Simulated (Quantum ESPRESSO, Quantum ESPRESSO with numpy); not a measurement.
# NaCoO2: band edges, effective masses and transport, part 7 of 8

Aim: where do the bands of NaCoO2 have their extrema, how heavy are electrons and holes, and what Seebeck coefficient follows?

Quantum ESPRESSO 7.5; DFT PBEsol, scalar-relativistic, plane waves, PseudoDojo stringent norm-conserving pseudopotentials.

So far. Step 4 (Ground state): At this level the gap is 0.89 eV on the k-mesh of the self-consistent run, which can miss the band edges. Step 6 (Bands along a path): The path shows an indirect gap of 0.88 eV (valence top between A and L, conduction bottom between A and L). The least direct gap is 0.94 eV. The relaxed cell has a = 2.860, c = 5.324 Å (conventional setting).

### Step 9. Curvature at the band edges

Central differences along 13 directions give the curvature at each extremum. Two step lengths are used, which the caption names.

The input, bands.in:

```
&CONTROL
  verbosity = 'high'
  calculation = 'bands'
  prefix      = 'x'
  outdir      = './tmp'
  pseudo_dir  = './pseudo'
/
&SYSTEM
  nbnd = 29
  ibrav       = 0
  nat         = 4
  ntyp        = 3
  ecutwfc     = 104.0
  occupations = 'fixed'
/
&ELECTRONS
  diago_full_acc = .true.
  diago_thr_init = 1.0d-9
  conv_thr         = 1.0d-12
  mixing_beta      = 0.7
  electron_maxstep = 100
/
ATOMIC_SPECIES
 Na     22.9898  Na.upf
 Co     58.9332  Co.upf
 O      15.9990  O.upf
CELL_PARAMETERS angstrom
     2.860070020    0.000000000    0.000000000
    -1.430035010    2.476893293    0.000000000
     0.000000000    0.000000000    5.323643106
ATOMIC_POSITIONS crystal
 Na     0.000000000   0.000000000   0.500000000
 Co     0.000000000   0.000000000   0.000000000
 O      0.333333333   0.666666667   0.184570054
 O      0.666666667   0.333333333   0.815429946
K_POINTS crystal
 159
   0.000000000  0.266062565  0.331927312 1
   0.018207771  0.256958679  0.331927312 1
   0.000000000  0.281830957  0.331927312 1
   0.000000000  0.266062565  0.365818676 1
   0.012874839  0.270775083  0.331927312 1
   0.012874839  0.248475208  0.331927312 1
   0.012874839  0.259625146  0.355892125 1
   0.012874839  0.259625146  0.307962498 1
      [... 151 more points cut here ...]
```

The run is started by

```console
OMP_NUM_THREADS=1 mpirun -n 4 pw.x -nk 4 -in bands.in > bands.out
```

Log:

```text
[banner, memory and clock lines left out]
Program PWSCF v.7.5

     Atomic positions and unit cell read from directory:
     ./tmp/x.save/

     Message from routine setup:
     using ibrav=0 with symmetry is DISCOURAGED, use correct ibrav instead

     G-vector sticks info

     bravais-lattice index     =            0
     lattice parameter (alat)  =       5.4047  a.u.
     unit-cell volume          =     254.5010 (a.u.)^3
     number of atoms/cell      =            4
     number of atomic types    =            3
     number of electrons       =        38.00
     number of Kohn-Sham states=           29
     kinetic-energy cutoff     =     104.0000  Ry
     charge density cutoff     =     416.0000  Ry
     Exchange-correlation= PBESOL
                           (   1   4  10   8   0   0   0)

     celldm(1)=   5.404749  celldm(2)=   0.000000  celldm(3)=   0.000000
     celldm(4)=   0.000000  celldm(5)=   0.000000  celldm(6)=   0.000000

     crystal axes: (cart. coord. in units of alat)
               a(1) = (   1.000000   0.000000   0.000000 )
               a(2) = (  -0.500000   0.866025   0.000000 )
               a(3) = (   0.000000   0.000000   1.861368 )

     reciprocal axes: (cart. coord. in units 2 pi/alat)
               b(1) = (  1.000000  0.577350 -0.000000 )
               b(2) = (  0.000000  1.154701  0.000000 )
               b(3) = (  0.000000 -0.000000  0.537239 )

     PseudoPot. # 1 for Na read from file:
     ./pseudo/Na.upf
     Pseudo is Norm-conserving, Zval =  9.0
     Using radial grid of 2016 points,  4 beta functions with:
                l(1) =   0
                l(2) =   0
                l(3) =   1
                l(4) =   1

     PseudoPot. # 2 for Co read from file:
     ./pseudo/Co.upf
     Pseudo is Norm-conserving + core correction, Zval = 17.0
     Using radial grid of 1388 points,  6 beta functions with:
                l(1) =   0
                l(2) =   0
                l(3) =   1
                l(4) =   1
                l(5) =   2
                l(6) =   2

     PseudoPot. # 3 for O  read from file:
     ./pseudo/O.upf
     Pseudo is Norm-conserving + core correction, Zval =  6.0
     Using radial grid of  936 points,  5 beta functions with:
                l(1) =   0
                l(2) =   0
                l(3) =   1
                l(4) =   1
                l(5) =   2

     atomic species   valence    mass     pseudopotential
     Na                9.00    22.98980     Na( 1.00)
     Co               17.00    58.93320     Co( 1.00)
     O                 6.00    15.99900     O ( 1.00)

     12 Sym. Ops., with inversion, found

   Cartesian axes

     site n.     atom                  positions (alat units)
         1        Na     tau(   1) = (   0.0000000   0.0000000   0.9306841  )
         2        Co     tau(   2) = (   0.0000000   0.0000000   0.0000000  )
         3        O      tau(   3) = (  -0.0000000   0.5773503   0.3435528  )
         4        O      tau(   4) = (   0.5000000   0.2886751   1.5178153  )

   Crystallographic axes

     site n.     atom                  positions (cryst. coord.)
         1        Na     tau(   1) = (  0.0000000  0.0000000  0.5000000  )
         2        Co     tau(   2) = (  0.0000000  0.0000000  0.0000000  )
         3        O      tau(   3) = (  0.3333333  0.6666667  0.1845701  )
         4        O      tau(   4) = (  0.6666667  0.3333333  0.8154299  )

     number of k points=   159
                       cart. coord. in units 2pi/alat
        k(    1) = (   0.0000000   0.3072226   0.1783244), wk =   0.0125786
        k(    2) = (   0.0182078   0.3072226   0.1783244), wk =   0.0125786
        k(    3) = (   0.0000000   0.3254304   0.1783244), wk =   0.0125786
        k(    4) = (   0.0000000   0.3072226   0.1965322), wk =   0.0125786
        k(    5) = (   0.0128748   0.3200974   0.1783244), wk =   0.0125786
        k(    6) = (   0.0128748   0.2943477   0.1783244), wk =   0.0125786
        [...]

                       cryst. coord.
        k(    1) = (   0.0000000   0.2660626   0.3319273), wk =   0.0125786
        k(    2) = (   0.0182078   0.2569587   0.3319273), wk =   0.0125786
        k(    3) = (   0.0000000   0.2818310   0.3319273), wk =   0.0125786
        k(    4) = (   0.0000000   0.2660626   0.3658187), wk =   0.0125786
        k(    5) = (   0.0128748   0.2707751   0.3319273), wk =   0.0125786
        k(    6) = (   0.0128748   0.2484752   0.3319273), wk =   0.0125786
        [...]

     Dense  grid:    36551 G-vectors     FFT dimensions: (  36,  36,  72)

     Dynamical RAM for                 wfc:       2.02 MB

     Dynamical RAM for     wfc (w. buffer):       2.02 MB

     Dynamical RAM for           str. fact:       1.67 MB

     Dynamical RAM for           local pot:       0.00 MB

     Dynamical RAM for          nlocal pot:       3.62 MB

     Dynamical RAM for                qrad:       4.91 MB

     Dynamical RAM for          rho,v,vnew:       3.81 MB

     Dynamical RAM for           G-vectors:       2.37 MB

     Dynamical RAM for          h,s,v(r/c):       0.15 MB

     Dynamical RAM for          <psi|beta>:       0.02 MB

     Dynamical RAM for                 psi:       4.03 MB

     Dynamical RAM for                hpsi:       4.03 MB

     Dynamical RAM for      wfcinit/wfcrot:       4.05 MB

     The potential is recalculated from file :
     ./tmp/x.save/charge-density

     Starting wfcs are   23 randomized atomic wfcs +    6 random wfcs

     Band Structure Calculation
     Davidson diagonalization with overlap

     Computing kpt #:     1  of    40 on this pool

     Computing kpt #:     2  of    40 on this pool

     Computing kpt #:     3  of    40 on this pool

     Computing kpt #:     4  of    40 on this pool

     Computing kpt #:     5  of    40 on this pool

     Computing kpt #:     6  of    40 on this pool

     Computing kpt #:     7  of    40 on this pool

     Computing kpt #:     8  of    40 on this pool

     Computing kpt #:     9  of    40 on this pool

     Computing kpt #:    10  of    40 on this pool

     Computing kpt #:    11  of    40 on this pool

     Computing kpt #:    12  of    40 on this pool

     Computing kpt #:    13  of    40 on this pool

     Computing kpt #:    14  of    40 on this pool

     Computing kpt #:    15  of    40 on this pool

     Computing kpt #:    16  of    40 on this pool

[...]
Computing kpt #:    33  of    40 on this pool

     Computing kpt #:    34  of    40 on this pool

     Computing kpt #:    35  of    40 on this pool

     Computing kpt #:    36  of    40 on this pool

     Computing kpt #:    37  of    40 on this pool

     Computing kpt #:    38  of    40 on this pool

     Computing kpt #:    39  of    40 on this pool

     Computing kpt #:    40  of    40 on this pool

     ethr =  1.00E-09,  avg # of iterations = 21.8

     End of band structure calculation

          k = 0.0000 0.3072 0.1783 (  4557 PWs)   bands (ev):

   -83.7989 -47.2727 -47.2449 -47.1619 -40.4848 -12.7130 -12.6206 -12.5408
    -8.2631  -7.2730   4.5299   5.2207   5.8432   6.0748   7.5646   8.2461
    10.0647  10.6265  10.9965  11.8136  12.7743  16.9146  20.2330  21.9037
    23.0902  25.0968  27.0973  29.0519  29.0976

          k = 0.0182 0.3072 0.1783 (  4556 PWs)   bands (ev):

   -83.7989 -47.2728 -47.2450 -47.1618 -40.4848 -12.7131 -12.6204 -12.5413
    -8.2612  -7.2727   4.5313   5.2198   5.8380   6.0808   7.5516   8.2469
    10.0707  10.6266  10.9948  11.8178  12.7679  16.9164  20.2431  21.9091
    23.0917  25.0943  27.0805  28.9150  29.1999

          k = 0.0000 0.3254 0.1783 (  4562 PWs)   bands (ev):

   -83.7986 -47.2760 -47.2457 -47.1613 -40.4828 -12.7309 -12.6130 -12.5444
    -8.1937  -7.2710   4.4896   5.1992   5.8661   6.0054   7.5118   8.2155
    10.0546  10.6335  10.9789  11.8231  12.7756  17.0372  20.3658  21.8381
    22.9805  25.0012  27.0033  28.9684  29.0728

          k = 0.0000 0.3072 0.1965 (  4557 PWs)   bands (ev):

   -83.7989 -47.2727 -47.2449 -47.1619 -40.4848 -12.7127 -12.6219 -12.5408
    -8.2558  -7.2800   4.5189   5.2161   5.8442   6.1140   7.5632   8.2207
    10.0639  10.6259  10.9960  11.8184  12.7757  16.9435  20.1770  21.9906
    22.9746  25.1255  27.0560  29.0330  29.0390

     [... levels at further points cut ...]
          k = 0.1216 0.1532-0.2896 (  4547 PWs)   bands (ev):

   -83.8007 -47.2530 -47.2406 -47.1649 -40.4971 -12.6760 -12.5983 -12.5211
    -8.6061  -7.3419   4.8674   5.0121   5.6708   7.2132   7.7993   7.9887
    10.1751  10.3664  11.0321  12.2452  12.8060  16.3649  19.0256  21.2931
    24.4817  27.0074  27.2283  28.5305  29.1929

     XML data file, pseudopotentials, collected wavefunctions
```

Run time: 40 s. Hardware: 4 MPI ranks of Arm Neoverse V1, shared host; peak memory 0.09 GiB; 2.7 min of CPU time.

Numbers from this step:

```
gap                             : 0.7688 eV
least direct gap at the extrema : 0.817 eV
```

Principal masses from central differences at 0.008 and 0.03 1/Å; none where several bands meet, where no mass tensor could be fitted or where the gap at the point is too small for a parabola; 0.04 and 0.08 1/Å away from Γ, extrapolated to zero step, since the plane-wave count jumps with k; further search points (duplicates, points on the flank of a listed extremum, points without a mass tensor) are left out. Band extrema:

| band | point | k1 | k2 | k3 | valleys in the zone | degeneracy | E - E_VBM (eV) | direct gap there (eV) | m1 (m_e) | m2 (m_e) | m3 (m_e) | DOS mass of one valley (m_e) | conductivity mass (m_e) | non-parabolicity (1/eV) |
| --- | --- | --- | --- | --- | --- | --- | --- | --- | --- | --- | --- | --- | --- | --- |
| conduction | (0,0.27,0.33) | 0 | 0.2661 | 0.3319 | 6 | 1 | 0.7688 | 0.817 | 0.619 | 1.28 | 1.43 | 1.04 | 0.97 | - |
| valence | (0,0.18,0.44) | 0 | 0.185 | 0.4385 | 6 | 1 | 0 | 1.037 | 1.75 | 4.37 | 12.9 | 4.63 | 3.42 | - |

Cartesian directions of the cell. Directional masses, by row:

| band | point | branch from the edge | offset from the edge (eV) | m along 100 (m_e) | m along 010 (m_e) | m along 001 (m_e) | m along 110 (m_e) | m along 101 (m_e) | m along 011 (m_e) | m along 111 (m_e) |
| --- | --- | --- | --- | --- | --- | --- | --- | --- | --- | --- |
| conduction | (0,0.27,0.33) | 1 | 0 | 1.43 | 0.626 | 1.25 | 0.871 | 1.33 | 0.756 | 0.897 |
| valence | (0,0.18,0.44) | 1 | 0 | 12.9 | 2.52 | 2.48 | 4.22 | 4.17 | 1.75 | 2.46 |

The refined gap is 0.769 eV, 118 meV under the value on the ground-state mesh, which misses an extremum.

### Step 10. Transport from the interpolated bands

Boltzmann transport with one relaxation time: doping only moves the chemical potential, and τ drops out of the Seebeck and Hall coefficients.

This step: DFT PBEsol, scalar-relativistic, plane waves, PseudoDojo stringent norm-conserving pseudopotentials (Quantum ESPRESSO with numpy post-processing).

Numbers from this step:

* hole density-of-states mass at 300 K: 13.8 m_e, all valleys
* electron density-of-states mass at 300 K: 3.65 m_e, all valleys; rough where light
* gap used: 0.7688 eV

(Continued in part 8 of 8.)

[Launcher and loader lines and one remark on files are left out of these logs.]

[Logs are printed without paths, hosts, clocks, repeated set-up lines and the standing remarks that a program may print on its own settings, such as how far it seeks lower states.]

[Hosts, paths, dates, database ids (printed as entryN), source tags and the programs' standing remarks are cut or masked in the printed files.]
